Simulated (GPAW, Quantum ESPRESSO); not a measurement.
**Cl K-edge XANES of CdCl2 (R-3m)**

Do two independent programs agree on the Cl K edge of CdCl2 (R-3m)? The same cell and functional are run with XSpectra and with GPAW.

Program: Quantum ESPRESSO 7.5. Level of theory: core-hole supercells, plane-wave PAW LDA (first program; GPAW 26.7.0 follows as the second). Results are calculated unless marked as measured.

The database entry behind the starting cell has ideal inner coordinates that were not refined, so it need not match the best structure at ambient conditions.

## Step 1: Set-up

It takes space group R-3m (No. 166, trigonal). Conventional cell: a = 3.850 Å, b = 3.850 Å, c = 17.460 Å, α = 90.00°, β = 90.00°, γ = 120.00°. Cd has 6 Cl at 2.66 Å nearest. Nearest to Cl lie 3 Cd at 2.66 Å. Farther neighbours and most contacts between anions are not listed.

## Step 2: The field without a hole (Quantum ESPRESSO)

A plain self-consistent run shows whether there is a gap, which decides the set-up of the core-hole run.

Contents of scf.in:

```
&control
   calculation='scf', prefix='x', pseudo_dir='../pp', outdir='tmp', tprnfor=.true.
/
&system
   ibrav=0, nat=3, ntyp=3, nbnd=17
   ecutwfc=51, ecutrho=560
   occupations='smearing', smearing='mv', degauss=0.015
/
&electrons
   conv_thr=3.0e-08, electron_maxstep=120
   mixing_beta=0.5
/
ATOMIC_SPECIES
Cd 1.0 Cd.lda-n-kjpaw.UPF
Cl3 1.0 Cl.lda-nl-kjpaw.UPF
Cl 1.0 Cl.lda-nl-kjpaw.UPF
CELL_PARAMETERS angstrom
  1.92500000 1.11139927 5.82000000
  -1.92500000 1.11139927 5.82000000
  0.00000000 -2.22279854 5.82000000
ATOMIC_POSITIONS crystal
Cd   0.00000000 0.00000000 0.00000000
Cl3  0.75000000 0.75000000 0.75000000
Cl   0.25000000 0.25000000 0.25000000
K_POINTS automatic
8 8 8 0 0 0
```

Contents of Cd.lda-n-kjpaw.ld1.in:

```
&input
   title='Cd', zed=48., rel=1, iswitch=3, dft='PZ',
   config='[Kr] 5s2 5p0.5 4d9.5'
/
&inputp
   file_pseudopw='Cd.lda-n-kjpaw.UPF', author='',
   lpaw=.true.,
   pseudotype=3,
   lloc=-1,
   rcloc=2.4,
   which_augfun='PSQ',
   rmatch_augfun_nc=.true.,
   nlcc=.true.,
   new_core_ps=.true.,
   rcore=1.8,
   tm=.true.,
   lgipaw_reconstruction=.true., use_paw_as_gipaw=.true.
/
6
5S  1  0  2.00  0.00  1.60  2.30  0.0
5S  1  0  0.00  6.00  1.60  2.30  0.0
5P  2  1  0.50  0.00  1.60  2.30  0.0
5P  2  1  0.00  8.00  1.60  2.30  0.0
4D  3  2  9.50  0.00  0.75  1.80  0.0
4D  3  2  0.00  4.30  0.75  1.80  0.0
```

Contents of Cl.lda-nl-kjpaw.ld1.in:

```
&input
   title='Cl', zed=17., rel=1, iswitch=3, dft='PZ',
   config='[Ne] 3s2 3p5 3d-1'
/
&inputp
   file_pseudopw='Cl.lda-nl-kjpaw.UPF', author='',
   lpaw=.true.,
   pseudotype=3,
   lloc=2,
   which_augfun='PSQ',
   rmatch_augfun_nc=.true.,
   nlcc=.true.,
   new_core_ps=.true.,
   rcore=1.3,
   tm=.true.,
   lgipaw_reconstruction=.true., use_paw_as_gipaw=.true.
/
5
3S  1  0  2.00  0.00  1.20  1.30  0.0
3S  1  0  0.00  6.20  1.20  1.30  0.0
3P  2  1  5.00  0.00  1.30  1.60  0.0
3P  2  1  0.00  3.20  1.30  1.60  0.0
3D  3  2  0.00  1.50  1.10  1.10  0.0
```

On the command line:

```bash
OMP_NUM_THREADS=1 mpirun --oversubscribe --bind-to none -np 4 pw.x -nk 4 -in scf.in > scf.out
```

The log of the run:

```text
     [... banner and references ...]
using ibrav=0 with symmetry is DISCOURAGED, use correct ibrav instead

     G-vector sticks info
     --------------------

     Using Slab Decomposition

     bravais-lattice index     =            0
     lattice parameter (alat)  =      11.7730  a.u.
     unit-cell volume          =     504.1638 (a.u.)^3
     number of atoms/cell      =            3
     number of atomic types    =            3
     number of electrons       =        26.00
     number of Kohn-Sham states=           17
     kinetic-energy cutoff     =      51.0000  Ry
     charge density cutoff     =     560.0000  Ry
     scf convergence threshold =      3.0E-08
     mixing beta               =       0.5000
     number of iterations used =            8  plain     mixing
     Exchange-correlation= SLA  PZ   NOGX NOGC
                           (   1   1   0   0   0   0   0)

     celldm(1)=  11.773044  celldm(2)=   0.000000  celldm(3)=   0.000000
     celldm(4)=   0.000000  celldm(5)=   0.000000  celldm(6)=   0.000000

     crystal axes: (cart. coord. in units of alat)
               a(1) = (   0.308987   0.178394   0.934185 )
               a(2) = (  -0.308987   0.178394   0.934185 )
               a(3) = (   0.000000  -0.356788   0.934185 )

     reciprocal axes: (cart. coord. in units 2 pi/alat)
               b(1) = (  1.618189  0.934262  0.356817 )
               b(2) = ( -1.618189  0.934262  0.356817 )
               b(3) = (  0.000000 -1.868523  0.356817 )

     PseudoPot. #1 for Cd:     Pseudo is Projector augmented-wave + core cor, Zval = 12.0

     PseudoPot. #2 for Cl:     Pseudo is Projector augmented-wave + core cor, Zval =  7.0

     PseudoPot. #3 for Cl:     Pseudo is Projector augmented-wave + core cor, Zval =  7.0

     atomic species   valence    mass     pseudopotential
     Cd               12.00     1.00000     Cd( 1.00)
     Cl3               7.00     1.00000     Cl( 1.00)
     Cl                7.00     1.00000     Cl( 1.00)

      6 Sym. Ops. (no inversion) found

   Cartesian axes

     site n.     atom                  positions (alat units)
         1        Cd     tau(   1) = (   0.0000000   0.0000000   0.0000000  )
         2        Cl3    tau(   2) = (   0.0000000  -0.0000000   2.1019171  )
         3        Cl     tau(   3) = (   0.0000000   0.0000000   0.7006390  )

     number of k points=    65  Marzari-Vanderbilt smearing, width (Ry)=  0.0150
                       cart. coord. in units 2pi/alat
        k(    1) = (   0.0000000   0.0000000   0.0000000), wk =   0.0039062
        k(    2) = (   0.0000000  -0.2335654   0.0446021), wk =   0.0234375
        k(    3) = (   0.0000000  -0.4671309   0.0892043), wk =   0.0234375
        k(    4) = (   0.0000000  -0.7006963   0.1338064), wk =   0.0234375
        k(    5) = (   0.0000000   0.9342617  -0.1784086), wk =   0.0117188
[...]
k(   63) = (   1.4159152   0.8174790  -0.2230107), wk =   0.0234375
        k(   64) = (   1.4159152   0.5839136  -0.1784086), wk =   0.0234375
        k(   65) = (   0.0000000   0.0000000  -0.5352257), wk =   0.0039062

     Dense  grid:   112955 G-vectors     FFT dimensions: (  90,  90,  90)

     Smooth grid:    24843 G-vectors     FFT dimensions: (  54,  54,  54)

     Initial potential from superposition of free atoms

     starting charge      25.9965, renormalised to      26.0000
     Starting wfcs are   17 randomized atomic wfcs
     Checking if some PAW data can be deallocated...

     per-process dynamical memory:   115.2 Mb

     Self-consistent Calculation

     iteration #  1     ecut=    51.00 Ry     beta= 0.50
     Davidson diagonalization with overlap
     ethr =  1.00E-02,  avg # of iterations =  4.0

     Threshold (ethr) on eigenvalues was too large:
     Diagonalizing with lowered threshold

     Davidson diagonalization with overlap
     ethr =  2.27E-04,  avg # of iterations =  7.6

[...]
k =-0.4045 1.1678-0.0892 (  3094 PWs)   bands (ev):

[...]
k =-0.4045 0.9343-0.0446 (  3093 PWs)   bands (ev):

[...]
k =-0.4045 0.7007 0.0000 (  3102 PWs)   bands (ev):

[...]
k =-0.6068-0.3503 0.2676 (  3099 PWs)   bands (ev):

[...]
k =-0.6068 1.2846-0.0446 (  3096 PWs)   bands (ev):

[...]
k =-0.6068 1.0510-0.0000 (  3094 PWs)   bands (ev):

[...]
k = 0.8091 0.4671-0.3568 (  3098 PWs)   bands (ev):

[...]
k = 0.0000 0.0000 0.1338 (  3118 PWs)   bands (ev):

[...]
k = 0.0000-0.2336 0.1784 (  3106 PWs)   bands (ev):

[...]
k = 0.0000-0.4671 0.2230 (  3106 PWs)   bands (ev):

[...]
k = 0.0000 1.1678-0.0892 (  3094 PWs)   bands (ev):

[...]
k = 0.0000 0.9343-0.0446 (  3115 PWs)   bands (ev):

[...]
k = 0.0000 0.7007 0.0000 (  3101 PWs)   bands (ev):

[...]
k = 0.0000 0.4671 0.0446 (  3105 PWs)   bands (ev):

[...]
k =-0.2023-0.1168 0.2230 (  3110 PWs)   bands (ev):

[...]
k =-0.2023-0.3503 0.2676 (  3107 PWs)   bands (ev):

[...]
k =-0.2023 1.2846-0.0446 (  3095 PWs)   bands (ev):

[...]
k =-0.2023 1.0510-0.0000 (  3104 PWs)   bands (ev):

[...]
k =-0.2023 0.8175 0.0446 (  3106 PWs)   bands (ev):

[...]
k =-0.2023 0.5839 0.0892 (  3104 PWs)   bands (ev):

[...]
k =-0.4045-0.2336 0.3122 (  3097 PWs)   bands (ev):

[...]
k =-0.4045 1.4014 0.0000 (  3104 PWs)   bands (ev):

[...]
k = 1.0114 0.5839-0.3122 (  3100 PWs)   bands (ev):

[...]
k = 1.0114-0.1168-0.1784 (  3102 PWs)   bands (ev):

[...]
k = 0.0000 0.0000 0.2676 (  3106 PWs)   bands (ev):

[...]
k = 0.0000-0.2336 0.3122 (  3116 PWs)   bands (ev):

[...]
k =-0.2023-0.1168 0.3568 (  3105 PWs)   bands (ev):

[...]
k =-0.2023 1.5182 0.0446 (  3090 PWs)   bands (ev):

[...]
k =-0.2023 1.2846 0.0892 (  3097 PWs)   bands (ev):

[...]
k =-0.2023 1.0510 0.1338 (  3103 PWs)   bands (ev):

[...]
k = 0.0000 0.0000 0.4014 (  3076 PWs)   bands (ev):

[...]
k = 0.0000 1.6350 0.0892 (  3103 PWs)   bands (ev):

[...]
k = 0.0000 1.4014 0.1338 (  3098 PWs)   bands (ev):

[...]
k = 1.4159 0.8175-0.2230 (  3100 PWs)   bands (ev):

[...]
12.0936

          k = 1.4159 0.5839-0.1784 (  3094 PWs)   bands (ev):

[...]
1.2223   1.6686   1.8212   2.1895   2.6157   7.4293   9.9524  11.0023
    11.7997

          k = 0.0000 0.0000-0.5352 (  3104 PWs)   bands (ev):

   -10.7279 -10.3991  -3.7432  -3.7432  -3.5338  -3.3290  -3.3290   0.2362
     1.3672   2.0164   2.0164   2.7048   2.7048   7.0800   8.6569  11.9101
    11.9102

     the Fermi energy is     4.2963 ev

!    total energy              =    -525.19170229 Ry
     total all-electron energy =    -13020.350280 Ry
     estimated scf accuracy    <          1.4E-09 Ry
     smearing contrib. (-TS)   =       0.00000000 Ry
     internal energy E=F+TS    =    -525.19170229 Ry

     The total energy is F=E-TS. E is the sum of the following terms:
     one-electron contribution =     -55.39765992 Ry
     hartree contribution      =      46.08796615 Ry
     xc contribution           =     -36.15027509 Ry
     ewald contribution        =    -110.34905993 Ry
     one-center paw contrib.   =    -369.38267350 Ry

     convergence has been achieved in  10 iterations

     Forces acting on atoms (cartesian axes, Ry/au):

     atom    1 type  1   force =    -0.00000000   -0.00000000   -0.00000128
     atom    2 type  2   force =     0.00000000    0.00000000   -0.01647231
     atom    3 type  3   force =     0.00000000   -0.00000000    0.01647359

     Total force =     0.023296     Total SCF correction =     0.000090

     XML data file, charge density, pseudopotentials, collected wavefunctions

=------------------------------------------------------------------------------=
   JOB DONE.
=------------------------------------------------------------------------------=
```

Elapsed: 41 s, on 4 MPI ranks of Arm Neoverse V2, shared host; peak memory 0.24 GiB.

Absorbing atoms carry a label of their own (element plus a letter or digit), as the spectrum program needs them as separate species.

The mesh shows a gap of 3.07 eV, so the hole is first treated in a charged cell, without the excited electron.

## Step 3: Spectrum without a core hole, Cl atom 2 (Quantum ESPRESSO)

Without a hole the spectrum is the empty density of states of the right symmetry on the absorber, weighted by matrix elements. It needs only the small cell and serves as the baseline.

The absorber has 3 Cd at 2.66 Å (pyramidal, site symmetry 3m).

Contents of xspectra.in:

```
&input_xspectra
   calculation='xanes_dipole', edge='K'
   prefix='x', outdir='tmp', xiabs=2, xe0=4.3353
   xonly_plot=.false., x_save_file='xanes.sav'
   xniter=3000, xcheck_conv=20, xerror=0.005
   xcoordcrys=.false., xepsilon(1)=1, xepsilon(2)=0, xepsilon(3)=0
/
&plot
   xnepoint=413, xemin=-10, xemax=45, terminator=.true., cut_occ_states=.true.
   xgamma=0.4
/
&pseudos
   filecore='../Cl.wfc'
/
&cut_occ
   cut_desmooth=0.1, cut_stepl=0.05, cut_stepu=0.05, cut_ierror=1e-5
/
7 7 7 0 0 0
```

On the command line:

```bash
OMP_NUM_THREADS=1 mpirun --oversubscribe --bind-to none -np 4 xspectra.x -nk 4 -in xspectra.in > xspectra.out
```

The log of the run:

```text
     [... banner and references ...]
Reading input_file

     calculation: xanes_dipole

     xepsilon  [cartesian coordinates]:   1.000000   0.000000   0.000000

     xonly_plot: FALSE
        => complete calculation: Lanczos + spectrum plot

     filecore (core-wavefunction file): ../Cl.wfc

     main plot parameters:
        cut_occ_states: TRUE
        gamma_mode:  constant
        -> using xgamma [eV]:  0.40
        xemin [eV]: -10.00
        xemax [eV]:  45.00
        xnepoint:  413
        xe0 [eV]:   4.335300 (energy zero read in input file)

[...]
Results of STEP 1 successfully written in x_save_file
     x_save_file name:
     ->  xanes.sav
     x_save_file version:  2

     ... End STEP 1 ...

     ... Begin STEP 2 ...

     The spectrum is calculated using the following parameters:
        xe0 [eV]:    4.3353
        the occupied states are elimintate from the spectrum
        xemin [eV]: -10.00
        xemax [eV]:  45.00
        xnepoint:  413
        constant broadening parameter [eV]:    0.400
        Core level energy [eV]:  -2822.
         (from electron binding energy of neutral atoms in X-ray data booklet)

     Cross-section successfully written in xanes.dat

     ... End STEP 2 ...

                                END JOB XSpectra
```

Elapsed: 3.6 min, on 4 MPI ranks; peak memory 0.2 GiB; 14 min of CPU time.

The Cl K spectrum, Cl atom 2, no core hole (energy from the lowest empty level; intensity scaled to a mean of 1 over the first 20 eV; the points at xe0, where the cut of filled states can leave a spike, are interpolated; polarised curves are means over the symmetry-equivalent atoms):

```tsv
E (eV)	isotropic	ε ⊥ c	ε ∥ c
-2.0	0.06	0.06	0.05
-1.0	0.09	0.10	0.09
0.0	0.23	0.22	0.24
1.0	1.02	1.04	1.00
2.0	1.29	1.54	0.79
3.0	0.41	0.42	0.39
4.0	0.76	0.69	0.90
5.0	1.12	1.21	0.94
6.0	1.85	2.22	1.10
7.0	1.87	1.92	1.77
8.0	1.20	0.93	1.75
9.0	0.86	0.76	1.06
10.0	0.59	0.54	0.69
11.0	0.69	0.62	0.82
12.0	0.65	0.59	0.77
13.0	0.60	0.59	0.63
14.0	0.65	0.67	0.61
15.0	0.85	0.95	0.66
16.0	0.99	1.09	0.80
17.0	1.34	1.41	1.21
18.0	1.23	1.19	1.31
19.0	1.21	1.15	1.33
20.0	0.99	1.00	0.97
21.0	0.84	0.84	0.85
22.0	1.11	1.06	1.19
23.0	1.00	0.96	1.08
24.0	0.86	0.81	0.95
25.0	0.92	0.93	0.90
26.0	1.02	1.10	0.86
27.0	1.00	1.05	0.90
28.0	1.17	1.22	1.08
29.0	1.27	1.41	0.98
30.0	1.39	1.52	1.12
31.0	1.14	1.04	1.36
32.0	1.24	1.14	1.46
```

Main maxima below 24 eV (height): 1.5 eV (2.05), 6.2 eV (1.91), 7.3 eV (1.93), 17.0 eV (1.35), 19.2 eV (1.23) and 22.2 eV (1.13). A K edge sees empty p states on the absorber.

## Step 4: Another broadening

The final state's lifetime shortens with energy, so measured features broaden above the edge; the saved Lanczos coefficients are redrawn with a width that grows.

Contents of xspectra_plot.in:

```
&input_xspectra
   calculation='xanes_dipole', edge='K'
   prefix='x', outdir='tmp', xiabs=2, xe0=4.3353
   xonly_plot=.true., x_save_file='xanes.sav'
   xniter=3000, xcheck_conv=20, xerror=0.005
   xcoordcrys=.false., xepsilon(1)=1, xepsilon(2)=0, xepsilon(3)=0
/
&plot
   xnepoint=413, xemin=-10, xemax=45, terminator=.true., cut_occ_states=.true.
   gamma_mode='variable', gamma_energy(1)=4, gamma_energy(2)=25, gamma_value(1)=0.32, gamma_value(2)=2.5
/
&pseudos
   filecore='../Cl.wfc'
/
&cut_occ
   cut_desmooth=0.1, cut_stepl=0.05, cut_stepu=0.05, cut_ierror=1e-5
/
7 7 7 0 0 0
```

On the command line:

```bash
OMP_NUM_THREADS=1 xspectra.x -in xspectra_plot.in > xspectra_plot.out
```

The log of the run:

```text
     [... banner and references ...]
Reading input_file
     -------------------------------------------------------------------------

     calculation: xanes_dipole

     xonly_plot: TRUE
        => only the spectrum plot

     main plot parameters:
        cut_occ_states: TRUE
        gamma_mode:  variable
        -> first, constant up to point ( 4.00, 0.32) [eV]
        -> then, linear up to point (25.00, 2.50) [eV]
        -> finally, constant up to xemax
        xemin [eV]: -10.00
        xemax [eV]:  45.00
        xnepoint:  413
[...]
xemin [eV]: -10.00
        xemax [eV]:  45.00
        xnepoint:  413
        energy-dependent broadening parameter:
         -> first, constant up to point ( 4.00, 0.32) [eV]
         -> then, linear up to point (25.00, 2.50) [eV]
         -> finally, constant up to xemax
        Core level energy [eV]:  -2822.
         (from electron binding energy of neutral atoms in X-ray data booklet)

     Cross-section successfully written in xanes.dat

     -------------------------------------------------------------------------
                                END JOB XSpectra
     -------------------------------------------------------------------------
[key lines of the parts left out:]
Fermi level [eV]:   2.8000
```

It took 7.7 s on 1 MPI rank; peak memory 0.05 GiB.

With a Lorentzian half width 0.32 eV up to 4 eV, rising linearly to 2.5 eV at 25 eV (counted from xe0, 1.5 eV below the zero used here), the maxima are 1.5 eV (2.43), 6.4 eV (1.73) and 17.8 eV (1.08).

## Step 5: Supercell without a hole, the energy reference (Quantum ESPRESSO)

The photon energy needs a difference of total energies, so the cell and mesh of the coming hole run are first run without a hole.

Contents of scf.in:

```
&control
   calculation='scf', prefix='x', pseudo_dir='../pp', outdir='tmp', tprnfor=.true.
/
&system
   ibrav=0, nat=9, ntyp=2, nbnd=43
   ecutwfc=51, ecutrho=560
   occupations='fixed'
/
&electrons
   conv_thr=9.0e-08, electron_maxstep=120
   mixing_beta=0.5
/
ATOMIC_SPECIES
Cd 1.0 Cd.lda-n-kjpaw.UPF
Cl 1.0 Cl.lda-nl-kjpaw.UPF
CELL_PARAMETERS angstrom
  0.00000000 2.22279854 -5.82000000
  5.77500000 3.33419780 0.00000000
  5.77500000 -3.33419780 0.00000000
ATOMIC_POSITIONS crystal
Cd   0.00000000 0.00000000 0.00000000
Cd   0.00000000 0.33333333 0.33333333
Cd   0.00000000 0.66666667 0.66666667
Cl   0.75000000 0.75000000 0.25000000
Cl   0.75000000 0.08333333 0.58333333
Cl   0.75000000 0.41666667 0.91666667
Cl   0.25000000 0.25000000 0.75000000
Cl   0.25000000 0.58333333 0.08333333
Cl   0.25000000 0.91666667 0.41666667
K_POINTS automatic
3 4 4 0 0 0
```

On the command line:

```bash
OMP_NUM_THREADS=1 mpirun --oversubscribe --bind-to none -np 4 pw.x -nk 4 -in scf.in > scf.out
```

The log of the run:

```text
     [... banner and references ...]
[banner, memory and clock lines left out]
Found identity + (  0.0000  0.3333  0.3333) symmetry
     This is a supercell, fractional translations are disabled
     using ibrav=0 with symmetry is DISCOURAGED, use correct ibrav instead

     G-vector sticks info

     bravais-lattice index     =            0
     lattice parameter (alat)  =      11.7730  a.u.
     unit-cell volume          =    1512.4915 (a.u.)^3
     number of atoms/cell      =            9
[...]
Forces acting on atoms (cartesian axes, Ry/au):

     atom    1 type  1   force =     0.00000000    0.00000000    0.00000000
     atom    2 type  1   force =     0.00001253    0.00000000    0.00000000
     atom    3 type  1   force =    -0.00001253   -0.00000000    0.00000000
[...]
atom    8 type  2   force =     0.00000411   -0.00000116    0.01643097
     atom    9 type  2   force =    -0.00000411   -0.00000116    0.01643097

     Total force =     0.040246     Total SCF correction =     0.000724

     XML data file, charge density, pseudopotentials, collected wavefunctions
[key lines of the parts left out:]
!    total energy              =   -1575.57508526 Ry
convergence has been achieved in   9 iterations
```

It took 56 s on 4 MPI ranks; peak memory 0.48 GiB; 3.8 min of CPU time.

Reference energy: -531452.671 eV with the cores included.

[end of part 1 of 4]

[Banner, clock and machine lines of the logs are left out without a mark of their own.]

[Logs are printed without paths, hosts, clocks, repeated set-up lines and the standing remarks that a program may print on its own settings, such as how far it seeks lower states.]

[Hosts, paths, dates, database ids (printed as entryN), source tags and the programs' standing remarks are cut or masked in the printed files.]

[Lists of maxima count a maximum above −3 eV only where it reaches 4 % of the highest in the window and stands out from its surroundings by 2 % of it (1.5 % where it reaches 55 %); shoulders and weaker maxima are passed over, and of the rest the first, up to two pre-edge ones and the few strongest are named.]
